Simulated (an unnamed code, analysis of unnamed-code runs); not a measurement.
# AlGaN2 (P3m1), nudged elastic band: H transfer from N to N (q = +1), part 3 of 6

Aim: the barrier of one jump in AlGaN2 (P3m1) at charge +1: H transfer from N to N. The model is a cell of 72 host atoms with 1 H put in; H is the atom that moves.

unnamed code; plane-wave PAW DFT, PBEsol; nudged elastic band between two relaxed defect structures at fixed charge in a uniform background.

So far: The starting structure; Relaxation of the start point, charge +1; Relaxation of the end point, charge +1.

## (4) Nudged elastic band, charge +1

5 movable images are laid between the ends on a pair-potential path, which keeps atoms from colliding in the first guess. Each image feels the true force across the path and a spring force along it. The highest image is set to climb to the top of the path.

This step: plane-wave PAW DFT, PBEsol; nudged elastic band between two relaxed defect structures at fixed charge in a uniform background.

qp1.neb/input.yaml reads:

```yaml
crystal:
  lattice:
    - [9.44005648, 0.0, 0.0]
    - [-4.72002824, 8.17532872, 0.0]
    - [0.0, 0.0, 10.19263602]
  atoms:
    - { symbol: Al, position: [0.00216975, 0.00101213, 0.50156255] }
    - { symbol: Ga, position: [0.22171796, 0.09651757, 0.24083481] }
    - { symbol: "N", position: [0.22359307, 0.11070341, 0.05380093] }
    - { symbol: "N", position: [0.0036462, 0.00297685, 0.31391189] }
    - { symbol: Al, position: [-0.00063581, -0.00026621, 0.99869195] }
    - { symbol: Ga, position: [0.22296969, 0.11116367, 0.75007073] }
    - { symbol: "N", position: [0.22509839, 0.11259371, 0.55756969] }
    - { symbol: "N", position: [0.00077514, 0.00101798, 0.81339134] }
    - { symbol: Al, position: [0.00216169, 0.33550548, 0.50133552] }
    - { symbol: Ga, position: [0.22159196, 0.45869951, 0.24162321] }
    - { symbol: "N", position: [0.2236843, 0.44643437, 0.05420184] }
    - { symbol: "N", position: [0.00318485, 0.33602565, 0.31367938] }
    - { symbol: Al, position: [-0.00046523, 0.33397085, 0.99884533] }
    - { symbol: Ga, position: [0.22296685, 0.44668043, 0.75003208] }
    - { symbol: "N", position: [0.22509529, 0.44617394, 0.55752335] }
    - { symbol: "N", position: [0.00083355, 0.33476023, 0.81347648] }
    - { symbol: Al, position: [0.00170983, 0.66799277, 0.50062385] }
    - { symbol: Ga, position: [0.22247465, 0.7783363, 0.24872076] }
    - { symbol: "N", position: [0.2233166, 0.77842627, 0.05694778] }
    - { symbol: "N", position: [0.00031435, 0.66776199, 0.31409707] }
    - { symbol: Al, position: [0.00071111, 0.66744638, 1.00013432] }
    - { symbol: Ga, position: [0.22283254, 0.77880061, 0.74837086] }
    - { symbol: "N", position: [0.22387913, 0.77875876, 0.55653609] }
    - { symbol: "N", position: [0.00106713, 0.66802441, 0.81414152] }
    - { symbol: Al, position: [0.33568, 0.0011129, 0.50142436] }
    - { symbol: Ga, position: [0.55787364, 0.11132606, 0.24837982] }
    - { symbol: "N", position: [0.55684118, 0.11150157, 0.05695178] }
    - { symbol: "N", position: [0.3365566, -0.0003253, 0.31470101] }
    - { symbol: Al, position: [0.33568851, -0.00028291, 0.99771191] }
    - { symbol: Ga, position: [0.5573823, 0.11255263, 0.74886457] }
    - { symbol: "N", position: [0.55800083, 0.11234265, 0.55685275] }
    - { symbol: "N", position: [0.33502955, 0.00093192, 0.81286957] }
    - { symbol: Al, position: [0.33970319, 0.33696103, 0.51274105] }
    - { symbol: Ga, position: [0.56168252, 0.4483686, 0.24775938] }
    - { symbol: "N", position: [0.55401005, 0.44387557, 0.0588664] }
    - { symbol: "N", position: [0.31855953, 0.32605259, 0.31910666] }
    - { symbol: Al, position: [0.33329164, 0.33377692, 0.99841675] }
    - { symbol: Ga, position: [0.55833884, 0.44665972, 0.75113649] }
    - { symbol: "N", position: [0.5607701, 0.44730526, 0.55843347] }
    - { symbol: "N", position: [0.33452134, 0.3347046, 0.81295508] }
    - { symbol: Al, position: [0.33571464, 0.66877544, 0.50141787] }
    - { symbol: Ga, position: [0.55775501, 0.78147705, 0.24837926] }
    - { symbol: "N", position: [0.5568873, 0.77911633, 0.05695149] }
    - { symbol: "N", position: [0.33654531, 0.67126039, 0.31473941] }
    - { symbol: Al, position: [0.33564386, 0.66990892, 0.99790839] }
    - { symbol: Ga, position: [0.55736675, 0.77982409, 0.7489401] }
    - { symbol: "N", position: [0.55800271, 0.77948875, 0.55694904] }
    - { symbol: "N", position: [0.33504798, 0.66896664, 0.81297405] }
    - { symbol: Al, position: [0.6693621, 0.00185014, 0.50070538] }
    - { symbol: Ga, position: [0.89047626, 0.11288979, 0.24757377] }
    - { symbol: "N", position: [0.89084491, 0.11228409, 0.05641091] }
    - { symbol: "N", position: [0.67001243, 0.00248139, 0.31425901] }
    - { symbol: Al, position: [0.66842683, 0.00136152, 0.99940616] }
    - { symbol: Ga, position: [0.89030898, 0.11268437, 0.74850865] }
    - { symbol: "N", position: [0.89194636, 0.11288841, 0.55629999] }
    - { symbol: "N", position: [0.66845272, 0.0017544, 0.81367212] }
    - { symbol: Al, position: [0.6690183, 0.33421008, 0.50168183] }
    - { symbol: Ga, position: [0.88851712, 0.44553847, 0.2494213] }
    - { symbol: "N", position: [0.88936999, 0.44496511, 0.05772024] }
    - { symbol: "N", position: [0.66421596, 0.33335892, 0.31486806] }
    - { symbol: Al, position: [0.66737117, 0.33333869, 1.00037866] }
    - { symbol: Ga, position: [0.88997108, 0.44610144, 0.74917615] }
[... 2 lines left out ...]
    - { symbol: Al, position: [0.66898875, 0.66915819, 0.50181026] }
    - { symbol: Ga, position: [0.88851503, 0.77805268, 0.24952051] }
[... 2 lines left out ...]
    - { symbol: Al, position: [0.6673887, 0.66831861, 1.00036946] }
    - { symbol: Ga, position: [0.88996324, 0.77877591, 0.7491617] }
[... 2 lines left out ...]
    - { symbol: H, position: [0.19386662, 0.26125086, 0.34632712] }
total_charge: 1
basis:
  ecutwfc: 420
  xc_grid: 2
hamiltonian:
  xc: pbesol
kpoints:
  mp_grid: { grid: [1, 1, 1], shift: [0.25, 0.25, 0.25] }
scf:
  occupations: { method: fixed }
  max_iter: 150
output:
  forces: true
neb:
  images: 5
  f_tol: 0.04
  climbing: true
  initial_path: idpp
  max_iterations: 45
  order_check: false
  final_atoms:
    - { symbol: Al, position: [0.0009565, -0.00017509, 0.49910402] }
    - { symbol: Ga, position: [0.2230656, 0.111921, 0.24825412] }
[... 2 lines left out ...]
    - { symbol: Al, position: [0.00127479, 0.00060087, 1.00018422] }
    - { symbol: Ga, position: [0.22235144, 0.11014315, 0.74924837] }
[... 2 lines left out ...]
    - { symbol: Al, position: [-0.01344978, 0.3265098, 0.50088526] }
    - { symbol: Ga, position: [0.22350355, 0.44547549, 0.2409679] }
[... 2 lines left out ...]
    - { symbol: Al, position: [-0.0006622, 0.33320763, 0.99883199] }
    - { symbol: Ga, position: [0.22323486, 0.445814, 0.75887667] }
[... 2 lines left out ...]
    - { symbol: Al, position: [0.00100005, 0.66804728, 0.49913901] }
    - { symbol: Ga, position: [0.2230861, 0.77882381, 0.2483538] }
[... 2 lines left out ...]
    - { symbol: Al, position: [0.00131263, 0.66774286, 1.00023202] }
    - { symbol: Ga, position: [0.22243225, 0.78026157, 0.74936694] }
[... 2 lines left out ...]
    - { symbol: Al, position: [0.33500024, 0.00116136, 0.49938658] }
    - { symbol: Ga, position: [0.55673365, 0.11228086, 0.24848345] }
[... 2 lines left out ...]
    - { symbol: Al, position: [0.33512669, 0.00116625, 1.00046211] }
    - { symbol: Ga, position: [0.55671217, 0.11230644, 0.74893184] }
[... 2 lines left out ...]
    - { symbol: Al, position: [0.34177342, 0.32724804, 0.50055184] }
    - { symbol: Ga, position: [0.55706498, 0.44592596, 0.24826736] }
[... 2 lines left out ...]
    - { symbol: Al, position: [0.33576127, 0.33330194, 0.99875335] }
    - { symbol: Ga, position: [0.55888932, 0.44666371, 0.74924262] }
[... 2 lines left out ...]
    - { symbol: Al, position: [0.34257898, 0.68258849, 0.5009144] }
    - { symbol: Ga, position: [0.55708644, 0.77883011, 0.24833534] }
[... 2 lines left out ...]
    - { symbol: Al, position: [0.33585441, 0.66972035, 0.99884311] }
    - { symbol: Ga, position: [0.55912275, 0.78024673, 0.74939708] }
[... 2 lines left out ...]
    - { symbol: Al, position: [0.66800484, 0.00107463, 0.49938441] }
    - { symbol: Ga, position: [0.89017204, 0.11192481, 0.24832886] }
[... 2 lines left out ...]
    - { symbol: Al, position: [0.66790837, 0.00115149, 1.00052481] }
    - { symbol: Ga, position: [0.88877313, 0.10990461, 0.74938601] }
[... 2 lines left out ...]
    - { symbol: Al, position: [0.66791295, 0.3340584, 0.49938847] }
    - { symbol: Ga, position: [0.89017904, 0.445928, 0.24834324] }
    - { symbol: "N", position: [0.89068003, 0.4450087, 0.05631752] }
    - { symbol: "N", position: [0.66791362, 0.3345345, 0.31358263] }
    - { symbol: Al, position: [0.66789509, 0.33393483, 1.00045697] }
    - { symbol: Ga, position: [0.88877418, 0.44658528, 0.74935264] }
    - { symbol: "N", position: [0.88920579, 0.44592289, 0.55732047] }
    - { symbol: "N", position: [0.66755206, 0.33412879, 0.81418301] }
    - { symbol: Al, position: [0.66921942, 0.66808417, 0.49910897] }
    - { symbol: Ga, position: [0.89011449, 0.77889031, 0.24844517] }
    - { symbol: "N", position: [0.89053977, 0.77853094, 0.05666418] }
    - { symbol: "N", position: [0.66777928, 0.6677607, 0.31341036] }
    - { symbol: Al, position: [0.66845343, 0.66777374, 1.00018962] }
    - { symbol: Ga, position: [0.89013204, 0.77888801, 0.74879842] }
    - { symbol: "N", position: [0.89058377, 0.77848147, 0.55667462] }
    - { symbol: "N", position: [0.66808306, 0.66796198, 0.81385762] }
    - { symbol: H, position: [0.22240524, 0.4471236, 0.44600165] }
```

Started as:

```sh
$ dft run input.yaml --threads 4 --pin off --max-ram 14131MiB --backend cpu --events-out ev --progress --plain --runs-dir out
```

Numbers of over 12 decimals in the logs are rounded to 6 here.

The program printed:

```text
[...]
Warning: neb: disabling space-group detection — the band's intermediate images generally break the endpoint symmetry, so the full k-mesh is solved, and no spatial operation symmetrises the density, except that a semilocal band can use its path's symmetry [...]
[...]
parallel-image band execution: 4 concurrent image workers
NEB image 0
Crystal: 73 atoms, lattice volume = 786.622 Å³
Basis set: ecut = 420 eV, 15335 PW (Γ), exchange–correlation on 128×128×144 points (8 copies of the dense FFT grid, shifted against one another)
Bands: 307, of which v1, the nominal top of the filled ones, is band 234 counted from 1 (233 counted from 0)
Symmetry: 1 space group operations
k-points: 1
[...]
SCF iter   1: F=—  HF=-90544.218924 eV  |F-HF|=—  |Δ(HF+E_count)|=         —  Δρ=1.26e-2  dr2=1.58e0  ethr=1.77e-3  ⟨swp⟩=5.0  Hψ=1013  notcnv=0  defer=71
[...]
SCF iter   9: F=-90543.723995 eV  HF=-90543.723996 eV  |F-HF|=8.99e-8  |Δ(HF+E_count)|=   1.12e-8  Δρ=3.05e-6  dr2=7.71e-8  ethr=2.14e-11  ⟨swp⟩=4.0  Hψ=1005  notcnv=0
SCF 1 converged in 9 iterations: F = -90543.723995 eV  dr2 = 7.71e-8
[...]
NSCF: frozen V_eff on 1 k-points
NEB image 6
SCF iter   1: F=—  HF=-90544.092243 eV  |F-HF|=—  |Δ(HF+E_count)|=         —  Δρ=1.26e-2  dr2=1.55e0  ethr=1.77e-3  ⟨swp⟩=5.0  Hψ=1013  notcnv=0  defer=71
[...]
SCF iter   9: F=-90543.604878 eV  HF=-90543.604878 eV  |F-HF|=1.03e-7  |Δ(HF+E_count)|=   7.36e-9  Δρ=3.37e-6  dr2=8.59e-8  ethr=2.14e-11  ⟨swp⟩=4.0  Hψ=1006  notcnv=0
SCF 2 converged in 9 iterations: F = -90543.604878 eV  dr2 = 8.59e-8
[...]
NEB end point (image 0): max|allowed force component| = 4.394e-3 eV/Å (the criterion of neb.relax_end_points is 1.000e-2)
NEB end point (image 6): max|allowed force component| = 1.012e-2 eV/Å (the criterion of neb.relax_end_points is 1.000e-2)
NEB image 1
SCF iter   1: F=—  HF=-90543.554881 eV  |F-HF|=—  |Δ(HF+E_count)|=         —  Δρ=1.27e-2  dr2=1.69e0  ethr=1.77e-3  ⟨swp⟩=5.0  Hψ=1013  notcnv=0  defer=71
[...]
SCF iter  10: F=-90543.028390 eV  HF=-90543.028390 eV  |F-HF|=7.16e-9  |Δ(HF+E_count)|=   3.66e-8  Δρ=1.34e-6  dr2=1.20e-8  ethr=2.14e-11  ⟨swp⟩=4.0  Hψ=977  notcnv=0
SCF 3 converged in 10 iterations: F = -90543.028390 eV  dr2 = 1.20e-8
NEB image 2
SCF iter   1: F=—  HF=-90542.871666 eV  |F-HF|=—  |Δ(HF+E_count)|=         —  Δρ=1.32e-2  dr2=1.93e0  ethr=1.77e-3  ⟨swp⟩=5.0  Hψ=1013  notcnv=0  defer=71
[...]
SCF iter  10: F=-90542.273144 eV  HF=-90542.273144 eV  |F-HF|=4.64e-9  |Δ(HF+E_count)|=   2.46e-7  Δρ=1.77e-6  dr2=2.43e-8  ethr=2.14e-11  ⟨swp⟩=2.0  Hψ=1019  notcnv=0
SCF 4 converged in 10 iterations: F = -90542.273144 eV  dr2 = 2.43e-8
NEB image 3
SCF iter   1: F=—  HF=-90542.708326 eV  |F-HF|=—  |Δ(HF+E_count)|=         —  Δρ=1.33e-2  dr2=1.98e0  ethr=1.77e-3  ⟨swp⟩=5.0  Hψ=1013  notcnv=0  defer=71
[...]
SCF iter  10: F=-90542.097662 eV  HF=-90542.097662 eV  |F-HF|=2.39e-9  |Δ(HF+E_count)|=   3.59e-7  Δρ=1.81e-6  dr2=2.57e-8  ethr=2.14e-11  ⟨swp⟩=2.0  Hψ=1015  notcnv=0
SCF 5 converged in 10 iterations: F = -90542.097662 eV  dr2 = 2.57e-8
NEB image 4
SCF iter   1: F=—  HF=-90543.049754 eV  |F-HF|=—  |Δ(HF+E_count)|=         —  Δρ=1.29e-2  dr2=1.77e0  ethr=1.77e-3  ⟨swp⟩=5.0  Hψ=1013  notcnv=0  defer=71
[...]
SCF iter  10: F=-90542.501510 eV  HF=-90542.501510 eV  |F-HF|=3.06e-9  |Δ(HF+E_count)|=   2.04e-7  Δρ=1.41e-6  dr2=1.35e-8  ethr=2.14e-11  ⟨swp⟩=2.0  Hψ=1007  notcnv=0
SCF 6 converged in 10 iterations: F = -90542.501510 eV  dr2 = 1.35e-8
NEB image 5
SCF iter   1: F=—  HF=-90543.702365 eV  |F-HF|=—  |Δ(HF+E_count)|=         —  Δρ=1.27e-2  dr2=1.61e0  ethr=1.77e-3  ⟨swp⟩=5.0  Hψ=1013  notcnv=0  defer=71
[...]
SCF iter   9: F=-90543.196827 eV  HF=-90543.196827 eV  |F-HF|=1.40e-7  |Δ(HF+E_count)|=   1.69e-9  Δρ=3.63e-6  dr2=9.72e-8  ethr=2.14e-11  ⟨swp⟩=4.0  Hψ=1007  notcnv=0
SCF 7 converged in 9 iterations: F = -90543.196827 eV  dr2 = 9.72e-8
NEB iter   1: max|band force component| = 2.916e0 eV/Å  barrier→ = 1.6263 eV  barrier← = 1.5072 eV  Δτ_max = 0.2000 Å  (67 SCF iters)
[... from here on, the SCF cycles and remarks between the steps are left out ...]
NEB iter   2: max|band force component| = 2.274e0 eV/Å  barrier→ = 1.0977 eV  barrier← = 0.9785 eV  Δτ_max = 0.2000 Å  (41 SCF iters)
NEB iter   3: max|band force component| = 9.356e0 eV/Å  barrier→ = 0.7503 eV  barrier← = 0.6312 eV  Δτ_max = 0.1024 Å  (44 SCF iters)
NEB iter   4: max|band force component| = 1.333e0 eV/Å  barrier→ = 0.5953 eV  barrier← = 0.4761 eV  Δτ_max = 0.1386 Å  (40 SCF iters)
NEB iter   5: max|band force component| = 5.306e-1 eV/Å  barrier→ = 0.5792 eV  barrier← = 0.4601 eV  Δτ_max = 0.1168 Å  (38 SCF iters)
NEB iter   6: max|band force component| = 6.802e-1 eV/Å  barrier→ = 0.6035 eV  barrier← = 0.4844 eV  CI = image 4  Δτ_max = 0.1975 Å  (35 SCF iters)
NEB iter   7: max|band force component| = 1.434e0 eV/Å  barrier→ = 0.6481 eV  barrier← = 0.5290 eV  CI = image 4  Δτ_max = 0.0985 Å  (36 SCF iters)
[...]
atom   2  Ga    -0.00057337    -0.00036571    -0.00064739
  [... 4 atoms left out ...]
  atom   7  N      0.00033684     0.00140620     0.00117997
  [... 1 atom left out ...]
  atom   9  Al    -0.00307665    -0.00007015    -0.00116636
  atom  10  Ga    -0.00065520     0.00138747    -0.00232451
  [... 1 atom left out ...]
  atom  12  N     -0.00070635     0.00175189     0.00064754
  [... 2 atoms left out ...]
  atom  15  N     -0.00071260    -0.00041061    -0.00100581
  [... 17 atoms left out ...]
  atom  33  Al     0.00458197    -0.00047628    -0.00362224
  [... 2 atoms left out ...]
  atom  36  N     -0.00258702    -0.00188146     0.00221960
  [... 4 atoms left out ...]
  atom  41  Al    -0.00046462     0.00250053    -0.00223868
  [... 2 atoms left out ...]
  atom  44  N     -0.00232956     0.00119100     0.00126355
  [... 28 atoms left out ...]
  atom  73  H      0.00035879    -0.00107808    -0.00061052
  max |Σ_I F_I| component: 1.36e-5 eV/Å
--- Band table (eV) ---
[...]
this run last wrote the band of iteration 11 to <dir>
--- NEB band (7 images, 11 band iterations, 422 SCF iterations) ---
  forward barrier  = 0.645027 eV
  backward barrier = 0.525909 eV
  climbing image's point = of an order that was not read
  energies are F+E_penalty+E_count in eV, relative to image 0
  image     s (Å)  Δ vs image 0  max|band force component| (eV/Å)
      0    0.0000      0.000000                                 —
      1    0.4275      0.051214                          9.904e-3
      2    0.8550      0.127967                          1.690e-2
      3    1.2825      0.208819                          6.604e-3
  *   4    1.7099      0.645027                          4.536e-3
      5    2.1582      0.216331                          5.366e-3
      6    2.6065      0.119118                                 —
  climbing-image geometry (image 4):
  cell:  # Å, volume = 786.6224 Å³
    - [9.44005648, 0.0, 0.0]
    - [-4.72002824, 8.17532872, 0.0]
    - [0.0, 0.0, 10.19263602]
  atoms:
    - { symbol: Al, position: [6.102452753314479e-5, -0.001205, 0.500176] }
    - { symbol: Ga, position: [0.219407, 0.115098, 0.251767] }
    - { symbol: N, position: [0.223297, 0.114358, 0.059074] }
    - { symbol: N, position: [-0.001800, 0.001881, 0.314338] }
    - { symbol: Al, position: [-0.000170, 0.000974, 1.001073] }
    - { symbol: Ga, position: [0.221092, 0.106483, 0.752555] }
    - { symbol: N, position: [0.221819, 0.102708, 0.560378] }
    - { symbol: N, position: [-9.529014256612887e-5, 0.000104, 0.814885] }
    - { symbol: Al, position: [-0.002498, 0.330491, 0.496908] }
    - { symbol: Ga, position: [0.215329, 0.452782, 0.237505] }
    - { symbol: N, position: [0.222431, 0.445740, 0.050808] }
    - { symbol: N, position: [-0.002031, 0.335558, 0.310884] }
    - { symbol: Al, position: [-0.001654, 0.333444, 0.996676] }
    - { symbol: Ga, position: [0.224226, 0.443853, 0.748491] }
    - { symbol: N, position: [0.228808, 0.439408, 0.541630] }
    - { symbol: N, position: [0.002501, 0.334163, 0.809616] }
    - { symbol: Al, position: [0.001264, 0.666877, 0.499264] }
    - { symbol: Ga, position: [0.221293, 0.782206, 0.247506] }
    - { symbol: N, position: [0.222718, 0.778729, 0.055723] }
    - { symbol: N, position: [-0.000431, 0.668527, 0.313324] }
    - { symbol: Al, position: [0.000211, 0.667930, 0.999458] }
    - { symbol: Ga, position: [0.222599, 0.778021, 0.748280] }
    - { symbol: N, position: [0.223563, 0.775079, 0.556090] }
    - { symbol: N, position: [0.000966, 0.667128, 0.813246] }
    - { symbol: Al, position: [0.335094, -0.003511, 0.500072] }
    - { symbol: Ga, position: [0.554780, 0.113292, 0.248751] }
    - { symbol: N, position: [0.556112, 0.112064, 0.057303] }
    - { symbol: N, position: [0.332452, 0.004815, 0.314151] }
    - { symbol: Al, position: [0.334075, 0.001581, 1.001687] }
    - { symbol: Ga, position: [0.556428, 0.111669, 0.749398] }
    - { symbol: N, position: [0.557230, 0.110907, 0.556907] }
    - { symbol: N, position: [0.334720, -0.000803, 0.815515] }
    - { symbol: Al, position: [0.347346, 0.320761, 0.517493] }
    - { symbol: Ga, position: [0.553006, 0.448664, 0.251774] }
    - { symbol: N, position: [0.553801, 0.444851, 0.059058] }
    - { symbol: N, position: [0.325779, 0.342337, 0.326105] }
    - { symbol: Al, position: [0.334047, 0.334096, 0.997882] }
    - { symbol: Ga, position: [0.561597, 0.446999, 0.752541] }
    - { symbol: N, position: [0.565411, 0.446310, 0.560357] }
    - { symbol: N, position: [0.335178, 0.332929, 0.810116] }
    - { symbol: Al, position: [0.337668, 0.670662, 0.496915] }
    - { symbol: Ga, position: [0.555664, 0.780911, 0.247333] }
    - { symbol: N, position: [0.555616, 0.778935, 0.055543] }
    - { symbol: N, position: [0.332582, 0.670155, 0.310899] }
    - { symbol: Al, position: [0.334701, 0.669791, 0.996653] }
    - { symbol: Ga, position: [0.557648, 0.779055, 0.748029] }
    - { symbol: N, position: [0.557410, 0.777563, 0.555942] }
    - { symbol: N, position: [0.333927, 0.665625, 0.809591] }
    - { symbol: Al, position: [0.668083, 5.205924651356034e-5, 0.499544] }
    - { symbol: Ga, position: [0.887194, 0.112456, 0.247342] }
[...]
- { symbol: Al, position: [0.666850, 0.001305, 0.999406] }
    - { symbol: Ga, position: [0.889044, 0.110445, 0.748033] }
[...]
- { symbol: Al, position: [0.671650, 0.333031, 0.500091] }
    - { symbol: Ga, position: [0.885842, 0.446783, 0.247521] }
    - { symbol: N, position: [0.889433, 0.445451, 0.055737] }
    - { symbol: N, position: [0.663301, 0.335592, 0.314187] }
    - { symbol: Al, position: [0.666577, 0.334074, 1.001671] }
    - { symbol: Ga, position: [0.890105, 0.445503, 0.748271] }
    - { symbol: N, position: [0.893097, 0.444621, 0.556091] }
    - { symbol: N, position: [0.668929, 0.333406, 0.815470] }
    - { symbol: Al, position: [0.669341, 0.668073, 0.500175] }
    - { symbol: Ga, position: [0.888572, 0.779533, 0.248844] }
    - { symbol: N, position: [0.889450, 0.778714, 0.057183] }
    - { symbol: N, position: [0.666211, 0.669873, 0.314338] }
    - { symbol: Al, position: [0.667170, 0.668302, 1.001069] }
    - { symbol: Ga, position: [0.889848, 0.778236, 0.749272] }
    - { symbol: N, position: [0.890640, 0.777519, 0.557119] }
    - { symbol: N, position: [0.667980, 0.668189, 0.814879] }
    - { symbol: H, position: [0.262928, 0.405347, 0.418174] }
[key lines of the parts left out:]
SCF converged after 5 iterations
Free energy (F): -90543.078969 eV
Fermi energy:    8.170976 eV
```

Wall time 14 min (4 threads of Arm Neoverse V2, shared host); peak memory 5 GiB; 35 min of CPU time.

The path, image by image:

```
image  path (Å)  energy (eV)      H73: x, y, z (Å)
    0     0.000       0.0000   0.597, 2.136, 3.530
    1     0.428       0.0512   0.548, 2.505, 3.632
    2     0.855       0.1280   0.645, 2.874, 3.759
    3     1.282       0.2088   0.753, 3.204, 3.944
    4     1.710       0.6450   0.569, 3.314, 4.262
    5     2.158       0.2163   0.309, 3.466, 4.508
    6     2.607       0.1191  -0.011, 3.655, 4.546
```

Numbers from this step:

```
free energy      : -90543.0790 eV
barrier forward  : 0.6450 eV
barrier backward : 0.5259 eV
end less start   : 0.1191 eV
hop length       : 1.926 Å
```

Track of the atom that was set to move:

```
image   x (Å)  y (Å)  z (Å)  nearest neighbour  distance (Å)
    0   0.597  2.136   3.53                  N         1.057
    1   0.548  2.505  3.632                  N         1.049
    2   0.645  2.874  3.759                  N         1.047
    3   0.753  3.204  3.944                  N          1.08
    4   0.569  3.314  4.262                  N         1.376
    5   0.309  3.466  4.508                  N         1.079
    6  -0.011  3.655  4.546                  N         1.052
```

The band met its tolerance of 0.04 eV/Å after 11 iterations, with image 4 on top (the start counts as 0). H73, which moves farthest between the ends, has 1 N at 1.06 Å nearest at the start and 2 N at 1.38 Å at the top.

(Continued in part 4 of 6.)

[Logs are printed without paths, hosts, clocks, repeated set-up lines and the standing remarks that a program may print on its own settings, such as how far it seeks lower states.]

[Hosts, paths, dates, database ids (printed as entryN), source tags and the programs' standing remarks are cut or masked in the printed files.]
